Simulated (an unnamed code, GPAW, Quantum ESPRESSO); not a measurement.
# The (100) face of CsCl-type TiAl (slab Ti2Al3): surface electronic structure, part 7 of 8

How far below the vacuum do the levels of the (100) face of CsCl-type TiAl (slab Ti2Al3) lie, and where along the normal do they sit?

unnamed code, Quantum ESPRESSO 7.5 and GPAW 26.7.0; DFT, LDA, plane-wave PAW, default files, scalar-relativistic (the session's first sound run).

So far, work function, upper face (eV): step 3 (relaxing the atoms, LDA) 3.52; step 4 (layer-resolved bands, DOS and potential, LDA) 3.53; step 6 (Quantum ESPRESSO: planar potential) 3.54; step 9 (GPAW, plane waves, LDA, GPAW) 3.53.

### 10. GPAW with atomic orbitals

This step: DFT, LDA, PAW datasets of GPAW, numerical atomic orbitals (LCAO), scalar-relativistic (GPAW 26.7.0).

An atomic-orbital basis pays off in large cells; this run shows what it costs in accuracy.

The input, run.py:

```python
import json
import numpy as np
from ase import Atoms
from ase.parallel import paropen
from gpaw import GPAW, PW, FermiDirac, Mixer, MixerDif, setup_paths

atoms = Atoms(['Al', 'Ti', 'Al', 'Ti', 'Al'],
              cell=[[3.179064, 0.0, 0.0], [0.0, 3.179064, 0.0], [0.0, 0.0, 20.358128]],
              scaled_positions=[[0.5, 0.5, 0.643862], [1.0, 1.0, 0.574775], [0.5, 0.5, 0.5], [1.0, 1.0, 0.425225], [0.5, 0.5, 0.356138]],
              pbc=(True, True, True))
params = dict(mode='lcao',
              xc='LDA',
              kpts={'size': (12, 12, 1), 'gamma': True},
              occupations=FermiDirac(0.05),
              nbands=-8,
              maxiter=200,
              txt='gs.txt',
              basis='dzp',
              h=0.2,
              mixer=Mixer(0.05, 8, 80))
atoms.calc = calc = GPAW(**params)
atoms.get_potential_energy()
ef = calc.get_fermi_level()
nk, ns = len(calc.get_ibz_k_points()), calc.get_number_of_spins()
out = dict(free=atoms.get_potential_energy(force_consistent=True), ef=ef, nel=calc.get_number_of_electrons(), cell=atoms.cell[:], frac=atoms.get_scaled_positions(wrap=False),
           eig=[[calc.get_eigenvalues(k, s) for k in range(nk)] for s in range(ns)], forces=atoms.get_forces(apply_constraint=False))
out['v'] = calc.get_electrostatic_potential().mean(axis=(0, 1))
out['site_potential'] = calc.get_atomic_electrostatic_potentials()
dos = calc.dos(shift_fermi_level=False)
e = ef + np.arange(-30, 12, 0.05)
out['e'], out['dos'] = e - ef, dos.raw_dos(e, width=0.15)
kpts = [[0.5, 0.5, 0.0], [0.475, 0.475, 0.0], [0.45, 0.45, 0.0], [0.425, 0.425, 0.0], ..., [0.5, 0.464286, 0.0]]  # list cut here
bands = calc.fixed_density(kpts=kpts, symmetry='off', txt='bands.txt')
out['band_e'] = [[bands.get_eigenvalues(k, s) for k in range(len(kpts))] for s in range(ns)]
bands.write('bands.gpw', mode='all')
with paropen('out.json', 'w') as f:
    json.dump(out, f, default=lambda a: a.tolist())
```

Launch:

```
OMP_NUM_THREADS=1 mpirun -n 8 gpaw python run.py > run.log
```

Numbers of over 12 decimals in the logs are rounded to 6 here.

What it wrote:

```text
__  _  _
 | _ |_)|_||  |
 |__||  | ||/\| - 26.7.0

units:  Angstrom and eV
cores:  8
OpenMP: True

Versions:

Paths:

Git-hashes:

OMP_NUM_THREADS: 1

Environment variables:
  GPAW_CPUPY:          False
  GPAW_DEBUG:          False
  GPAW_MPI_BACKEND:    cgpaw
  GPAW_MPI_OPTIONS:    None
  GPAW_NO_C_EXTENSION: False
  GPAW_NO_GPU_MPI:     False
  GPAW_TRACE:          False
  GPAW_USE_GPUS:       False

Input parameters:
  mode=LCAO(),
  basis={'default': 'dzp'},
  h=0.2,
  kpts=MonkhorstPack(size=(12, 12, 1), gamma=True),
  maxiter=200,
  mixer=Pulay(name='pulay', nmaxold=8, beta=0.05, weight=80, sigma=0.015, g_ss=None),
  nbands=-8,
  occupations=Occupations(name='fermi-dirac', width=0.05, fixmagmom=False),
  xc=XC(name='LDA')
   .-------.
  /|       |
 * |       |
 | |       |
 | |       |
 | |       |
 | |       |
 | |       |
 | |       |
 | |       |
 | |  Al   |
 | |       |
 | |       |
 Ti|  Al   |
 | |       |
 | |       |
 Ti|       |
 | |  Al   |
 | |       |
 | |       |
 | |       |
 | |       |
 | |       |
[...]
| .-------.
 |/       /
 *-------*

Atoms  # Å, Bohr magnetons
|   | symbol |        x |        y |         z |    initial magnetic moments |
|---|--------|----------|----------|-----------|-----------------------------|
| 0 |     Al | 1.589532 | 1.589532 | 13.107825 | ( 0.0000,  0.0000,  0.0000) |
| 1 |     Ti | 3.179064 | 3.179064 | 11.701343 | ( 0.0000,  0.0000,  0.0000) |
| 2 |     Al | 1.589532 | 1.589532 | 10.179064 | ( 0.0000,  0.0000,  0.0000) |
| 3 |     Ti | 3.179064 | 3.179064 |  8.656785 | ( 0.0000,  0.0000,  0.0000) |
| 4 |     Al | 1.589532 | 1.589532 |  7.250303 | ( 0.0000,  0.0000,  0.0000) |

Unit cell  # Å
| periodic |        x |        y |         z |   lengths |    angles |
|----------|----------|----------|-----------|-----------|-----------|
|      yes | 3.179064 | 0.000000 |  0.000000 |  3.179064 | 90.000000 |
|      yes | 0.000000 | 3.179064 |  0.000000 |  3.179064 | 90.000000 |
|      yes | 0.000000 | 0.000000 | 20.358128 | 20.358128 | 90.000000 |

Number of symmetries: 16
Symmetry operations  # r_c * U_cc + t_c -> r_c
|    | kind |            matrix            |
|----|------|------------------------------|
|  0 |  E   |  1, 0, 0,  0, 1, 0,  0, 0, 1 |
|  1 |  σ   |  1, 0, 0,  0, 1, 0,  0, 0,-1 |
|  2 |  σ   |  1, 0, 0,  0,-1, 0,  0, 0, 1 |
|  3 |  C2  |  1, 0, 0,  0,-1, 0,  0, 0,-1 |
|  4 |  σ   |  0, 1, 0,  1, 0, 0,  0, 0, 1 |
|  5 |  C2  |  0, 1, 0,  1, 0, 0,  0, 0,-1 |
|  6 |  C4  |  0, 1, 0, -1, 0, 0,  0, 0, 1 |
|  7 |  S4  |  0, 1, 0, -1, 0, 0,  0, 0,-1 |
|  8 |  C4  |  0,-1, 0,  1, 0, 0,  0, 0, 1 |
|  9 |  S4  |  0,-1, 0,  1, 0, 0,  0, 0,-1 |
| 10 |  σ   |  0,-1, 0, -1, 0, 0,  0, 0, 1 |
| 11 |  C2  |  0,-1, 0, -1, 0, 0,  0, 0,-1 |
| 12 |  σ   | -1, 0, 0,  0, 1, 0,  0, 0, 1 |
| 13 |  C2  | -1, 0, 0,  0, 1, 0,  0, 0,-1 |
| 14 |  C2  | -1, 0, 0,  0,-1, 0,  0, 0, 1 |
| 15 |  i   | -1, 0, 0,  0,-1, 0,  0, 0,-1 |

BZ-sampling:
  Number of BZ points: 144
  Number of IBZ points: 28

  Monkhorst-Pack size: [12, 12, 1]
  Monkhorst-Pack shift: [0.041667, 0.041667, 0.0]

K-points  # in reciprocal-cell coordinates
|     |                                coordinates |     weight |
|-----|--------------------------------------------|------------|
|   0 | ( -0.00000000,  -0.00000000,   0.00000000) | 0.00694444 |
|   1 | (  0.08333333,  -0.00000000,   0.00000000) | 0.02777778 |
|   2 | (  0.08333333,   0.08333333,   0.00000000) | 0.02777778 |
|   3 | (  0.16666667,  -0.00000000,   0.00000000) | 0.02777778 |
|   4 | (  0.16666667,   0.08333333,   0.00000000) | 0.05555556 |
|   5 | (  0.16666667,   0.16666667,   0.00000000) | 0.02777778 |
|   6 | (  0.25000000,  -0.00000000,   0.00000000) | 0.02777778 |
|   7 | (  0.25000000,   0.08333333,   0.00000000) | 0.05555556 |
|   8 | (  0.25000000,   0.16666667,   0.00000000) | 0.05555556 |
|   9 | (  0.25000000,   0.25000000,   0.00000000) | 0.02777778 |
| ... |                                            |            |
|  27 | (  0.50000000,   0.50000000,   0.00000000) | 0.00694444 |

basis functions: 97
Spin-components: 1 (collinear spins)
Bands:           24
Projectors:      27
Spin-degeneracy: 2
Datatype:        <class 'complex'>

  Storage: CPU
  Wave functions: 1_042_944 bytes (130_368 per core)

Parallelization:
  kpt:    4
  domain: 2
  band:   1

Density:
  Valence electrons: 33.0
  Components: 1
  Grid points: [ 16  16 100]
  Charge: 0.0  # |e|

Potential:
  Grid points: [ 16  16 100]

species:
  Al:
    name:    Aluminium
    Z:       13.0
    valence: 3
    core:    10
    charge:  0.0  # [|e|]
    file:    Al.LDA.gz
    compensation charges:
      type: gauss
      rc: 0.34  # [Å]
      lmax: 2
    cutoffs:
      filter: 1.91  # [Å]
      core: 2.36  # [Å]
    projectors
    | kind |    occ | energy [eV] | rcut [Å] |
    |------|--------|-------------|----------|
    |   3s |  2.000 |      -7.830 |    1.085 |
    |   3p |  1.000 |      -2.783 |    1.085 |
    |    s |        |      19.382 |    1.085 |
    |    p |        |      24.428 |    1.085 |
    |    d |        |       0.000 |    1.085 |

    LCAO basis set for Al:
      Name: dzp
      File: Al.dzp.basis.gz
      Number of radial functions: 5
      Number of spherical harmonics: 13
        l=0, rc=7.8750 Bohr: 3s-sz confined orbital
        l=1, rc=10.4219 Bohr: 3p-sz confined orbital
        l=0, rc=4.6094 Bohr: 3s-dz split-valence wave
        l=1, rc=6.2812 Bohr: 3p-dz split-valence wave
        l=2, rc=10.4219 Bohr: d-type Gaussian polarization
      Number of RI-basis functions 0

  Ti:
    name:    Titanium
    Z:       22.0
    valence: 12
    core:    10
    charge:  0.0  # [|e|]
    file:    Ti.LDA.gz
    compensation charges:
      type: gauss
      rc: 0.38  # [Å]
      lmax: 2
    cutoffs:
      filter: 2.23  # [Å]
      core: 1.02  # [Å]
    projectors
    | kind |    occ | energy [eV] | rcut [Å] |
    |------|--------|-------------|----------|
    |   3s |  2.000 |     -62.257 |    1.270 |
    |   4s |  2.000 |      -4.593 |    1.270 |
    |   3p |  6.000 |     -38.791 |    1.058 |
    |   4p |  0.000 |      -1.536 |    1.058 |
    |   3d |  2.000 |      -4.463 |    1.058 |
    |    d |        |      22.748 |    1.058 |

    LCAO basis set for Ti:
      Name: dzp
      File: Ti.dzp.basis.gz
      Number of radial functions: 11
      Number of spherical harmonics: 29
        l=0, rc=3.4375 Bohr: 3s-sz confined orbital
        l=0, rc=9.9062 Bohr: 4s-sz confined orbital
        l=1, rc=3.8906 Bohr: 3p-sz confined orbital
        l=1, rc=13.1094 Bohr: 4p-sz confined orbital
[...]
|  7 |  S4  |  0, 1, 0, -1, 0, 0,  0, 0,-1 |
|  8 |  C4  |  0,-1, 0,  1, 0, 0,  0, 0, 1 |
|  9 |  S4  |  0,-1, 0,  1, 0, 0,  0, 0,-1 |
| 10 |  σ   |  0,-1, 0, -1, 0, 0,  0, 0, 1 |
| 11 |  C2  |  0,-1, 0, -1, 0, 0,  0, 0,-1 |
| 12 |  σ   | -1, 0, 0,  0, 1, 0,  0, 0, 1 |
| 13 |  C2  | -1, 0, 0,  0, 1, 0,  0, 0,-1 |
| 14 |  C2  | -1, 0, 0,  0,-1, 0,  0, 0, 1 |
| 15 |  i   | -1, 0, 0,  0,-1, 0,  0, 0,-1 |

BZ-sampling:
  Number of BZ points: 144
  Number of IBZ points: 28

  Monkhorst-Pack size: [12, 12, 1]
  Monkhorst-Pack shift: [0.041667, 0.041667, 0.0]

K-points  # in reciprocal-cell coordinates
|     |                                coordinates |     weight |
|-----|--------------------------------------------|------------|
|   0 | ( -0.00000000,  -0.00000000,   0.00000000) | 0.00694444 |
|   1 | (  0.08333333,  -0.00000000,   0.00000000) | 0.02777778 |
|   2 | (  0.08333333,   0.08333333,   0.00000000) | 0.02777778 |
|   3 | (  0.16666667,  -0.00000000,   0.00000000) | 0.02777778 |
|   4 | (  0.16666667,   0.08333333,   0.00000000) | 0.05555556 |
|   5 | (  0.16666667,   0.16666667,   0.00000000) | 0.02777778 |
|   6 | (  0.25000000,  -0.00000000,   0.00000000) | 0.02777778 |
|   7 | (  0.25000000,   0.08333333,   0.00000000) | 0.05555556 |
|   8 | (  0.25000000,   0.16666667,   0.00000000) | 0.05555556 |
|   9 | (  0.25000000,   0.25000000,   0.00000000) | 0.02777778 |
| ... |                                            |            |
|  27 | (  0.50000000,   0.50000000,   0.00000000) | 0.00694444 |

basis functions: 97
Spin-components: 1 (collinear spins)
Bands:           24
Projectors:      27
Spin-degeneracy: 2
Datatype:        <class 'complex'>

  Storage: CPU
  Wave functions: 1_042_944 bytes (130_368 per core)

Parallelization:
  kpt:    4
  domain: 2
  band:   1

Density:
  Valence electrons: 33.0
  Components: 1
  Grid points: [ 16  16 100]
  Charge: 0.0  # |e|

Potential:
  Grid points: [ 16  16 100]

species:
  Al:
    name:    Aluminium
    Z:       13.0
    valence: 3
    core:    10
    charge:  0.0  # [|e|]
    file:    Al.LDA.gz
    compensation charges:
      type: gauss
      rc: 0.34  # [Å]
      lmax: 2
    cutoffs:
      filter: 1.91  # [Å]
      core: 2.36  # [Å]
    projectors
    | kind |    occ | energy [eV] | rcut [Å] |
    |------|--------|-------------|----------|
    |   3s |  2.000 |      -7.830 |    1.085 |
    |   3p |  1.000 |      -2.783 |    1.085 |
    |    s |        |      19.382 |    1.085 |
    |    p |        |      24.428 |    1.085 |
    |    d |        |       0.000 |    1.085 |

    LCAO basis set for Al:
      Name: dzp
      File: Al.dzp.basis.gz
      Number of radial functions: 5
      Number of spherical harmonics: 13
        l=0, rc=7.8750 Bohr: 3s-sz confined orbital
        l=1, rc=10.4219 Bohr: 3p-sz confined orbital
        l=0, rc=4.6094 Bohr: 3s-dz split-valence wave
        l=1, rc=6.2812 Bohr: 3p-dz split-valence wave
        l=2, rc=10.4219 Bohr: d-type Gaussian polarization
      Number of RI-basis functions 0

  Ti:
    name:    Titanium
    Z:       22.0
    valence: 12
    core:    10
    charge:  0.0  # [|e|]
    file:    Ti.LDA.gz
    compensation charges:
      type: gauss
      rc: 0.38  # [Å]
      lmax: 2
    cutoffs:
      filter: 2.23  # [Å]
      core: 1.02  # [Å]
    projectors
    | kind |    occ | energy [eV] | rcut [Å] |
    |------|--------|-------------|----------|
    |   3s |  2.000 |     -62.257 |    1.270 |
    |   4s |  2.000 |      -4.593 |    1.270 |
    |   3p |  6.000 |     -38.791 |    1.058 |
    |   4p |  0.000 |      -1.536 |    1.058 |
    |   3d |  2.000 |      -4.463 |    1.058 |
    |    d |        |      22.748 |    1.058 |

    LCAO basis set for Ti:
      Name: dzp
      File: Ti.dzp.basis.gz
      Number of radial functions: 11
      Number of spherical harmonics: 29
        l=0, rc=3.4375 Bohr: 3s-sz confined orbital
        l=0, rc=9.9062 Bohr: 4s-sz confined orbital
        l=1, rc=3.8906 Bohr: 3p-sz confined orbital
        l=1, rc=13.1094 Bohr: 4p-sz confined orbital
        l=2, rc=6.6250 Bohr: 3d-sz confined orbital
        l=0, rc=2.1406 Bohr: 3s-dz split-valence wave
        l=0, rc=6.0156 Bohr: 4s-dz split-valence wave
        l=1, rc=2.3125 Bohr: 3p-dz split-valence wave
        l=1, rc=8.1094 Bohr: 4p-dz split-valence wave
        l=2, rc=3.8594 Bohr: 3d-dz split-valence wave
        l=1, rc=9.9062 Bohr: p-type Gaussian polarization
      Number of RI-basis functions 0

Reference energy: -66083.162041  # eV

eigensolver:
  <gpaw.new.lcao.eigensolver.LCAOEigensolver object at 0x515c6e909280>
density mixing:
  Pulay-Mixer
  Linear mixing parameters: 0.05
  Old densities: 8
  Fourier metric: weight=80, sigma=0.015

occupation numbers:
  Fermi-Dirac:
    width: 0.0500  # eV

FastPoissonSolver using
    Stencil: 6*3+1=19 point O(h^6) finite-difference Laplacian
    FFT axes: [np.int64(0), np.int64(1), np.int64(2)]
    FST axes: []

xc functional:
  name: None
interpolation: tri-quintic # 5. degree polynomial

convergence criteria:
- Maximum [total energy] change in last 3 cyles: 0.0005 eV / valence electron
- Maximum integral of absolute [dens]ity change: 0.0001 electrons / valence electron
- Maximum integral of absolute [eigenst]ate change: 4e-08 eV^2 / valence electron
maximum number of iterations: 200

SCF iterations
|iter     |      energy | eigst |  dens |
|---------|-------------|-------|-------|
|iter:   1|  -28.680890 |      c|       |
|iter:   2|  -27.847034 |      c| -1.02 |
|iter:   3|  -27.167717 |      c| -1.08 |
|iter:   4|  -26.847928 |      c| -1.20 |
|iter:   5|  -26.792688 |      c| -1.46 |
|iter:   6|  -26.777411 |      c| -1.57 |
|iter:   7|  -26.785562c|      c| -1.95 |
|iter:   8|  -26.774681c|      c| -2.03 |
|iter:   9|  -26.774796c|      c| -2.65 |
|iter:  10|  -26.774434c|      c| -2.65 |
|iter:  11|  -26.774420c|      c| -3.25 |
|iter:  12|  -26.774383c|      c| -3.27 |
|iter:  13|  -26.774383c|      c| -4.41c|

Converged in 13 steps
Energy contributions relative to reference atoms: (reference = -66083.162041)

Energy contributions:
  Kinetic:          32.031530
  Coulomb:         -24.337330
  Zero:              0.345742
  External:          0.000000
  Xc:              -34.789479
  Entropy:          -0.049691
  Spinorbit:         0.000000
  ----------------------------
  Free energy:     -26.799228
  Extrapolated:    -26.774383

dipole moment: (-20.233540, -20.233540, 0.000000)  # |e|*Ang

Fermi level: 1.017
Eigenvalues  # (at kpt = [-0.000, -0.000, 0.000])
| band index |      eig [eV] | occ [0-2] |
|------------|---------------|-----------|
|          0 |       -55.092 |     2.000 |
|        ... |               |           |
|          7 |       -31.618 |     2.000 |
|          8 |        -8.008 |     2.000 |
|          9 |        -6.681 |     2.000 |
|         10 |        -4.840 |     2.000 |
|         11 |        -2.596 |     2.000 |
|         12 |        -0.971 |     2.000 |
|         13 |        -0.327 |     2.000 |
|         14 |         0.181 |     2.000 |
|         15 |         1.391 |     0.001 |
|         16 |         1.391 |     0.001 |
|         17 |         2.216 |     0.000 |
|         18 |         2.326 |     0.000 |
|         19 |         2.326 |     0.000 |
|         20 |         2.545 |     0.000 |
|         21 |         2.814 |     0.000 |
|         22 |         2.949 |     0.000 |
|         23 |         4.748 |     0.000 |

No gap
No difference between direct/indirect transitions

Forces  # eV/Ang
|       x |       y |        z |
|---------|---------|----------|
| 0.00000 | 0.00000 |  0.07908 |  # Al   0
| 0.00000 | 0.00000 |  0.00258 |  # Ti   1
| 0.00000 | 0.00000 |  0.00000 |  # Al   2
| 0.00000 | 0.00000 | -0.00258 |  # Ti   3
| 0.00000 | 0.00000 | -0.07908 |  # Al   4

```

Numbers from this step:

```yaml
free_energy: -26.80 eV
fermi_energy: 1.017 eV
work_function_upper_face: 3.477 eV
work_function_lower_face: 3.477 eV
dos_at_the_fermi_level: 5.858 states/eV/cell
```

A(k,E), total over k along the path and E. Zero: Fermi level.

Ten even steps from '_' (0.0 eV⁻¹) to '@' (8.4 eV⁻¹), each cell a mean:
```
==++::::::::....--====**++**++======--::::::::..__----::====
====**==..______..==####%%####**==--==--::::--##@@%%####++==
__..--==**++==++****::____..::--====--====++==--::..::--..__
::..__..::::::==--::::======::--======::::::::__..::____..::
____..::::====--::::::______::..____::==----------::::..____
..::____________::..__________..::____..========..____..::..
..________..--==::::::::::::::::....::..__..____::..______..
--::::====--....::::::::::::::..----::::::..::::....::....--
****--..__..====::::::::..::::--....::::::::::::--::::==##**
__..====++**::__________________....::__________..::==--____
::::::--..____....______________..--__..________..::____::::
::::::__________..::__________::..__......__..::____..==--::
______::____________..::::::..____________..______::--______
..______..____________________________..______..--::______..
....::..__::__________________________..--::--==::::::::....
______....__....____________________::::--++--::::__________
..::::__....__..::______________::..__....__________..::::..
______..__..______..::::::::::..____....__..::::::..________
________..__..______________________..__....________________
__________..__..__________________..__..____________________
____________..__....__________....__..______________________
______________..____::::::::::..__..________________________
```
Columns: k along the path (Å⁻¹) from 0 to 3.37; rows upwards: E (eV) from -7.7 to 1.92.

[end of part 7 of 8]

[Logs are printed without paths, hosts, clocks, repeated set-up lines and the standing remarks that a program may print on its own settings, such as how far it seeks lower states.]

[Hosts, paths, dates, database ids (printed as entryN), source tags and the programs' standing remarks are cut or masked in the printed files.]

[Maps of the electrostatic potential energy from the unnamed code leave out the sawtooth potential of an applied field or a dipole correction, so their vacuum need not be flat; work functions include it.]
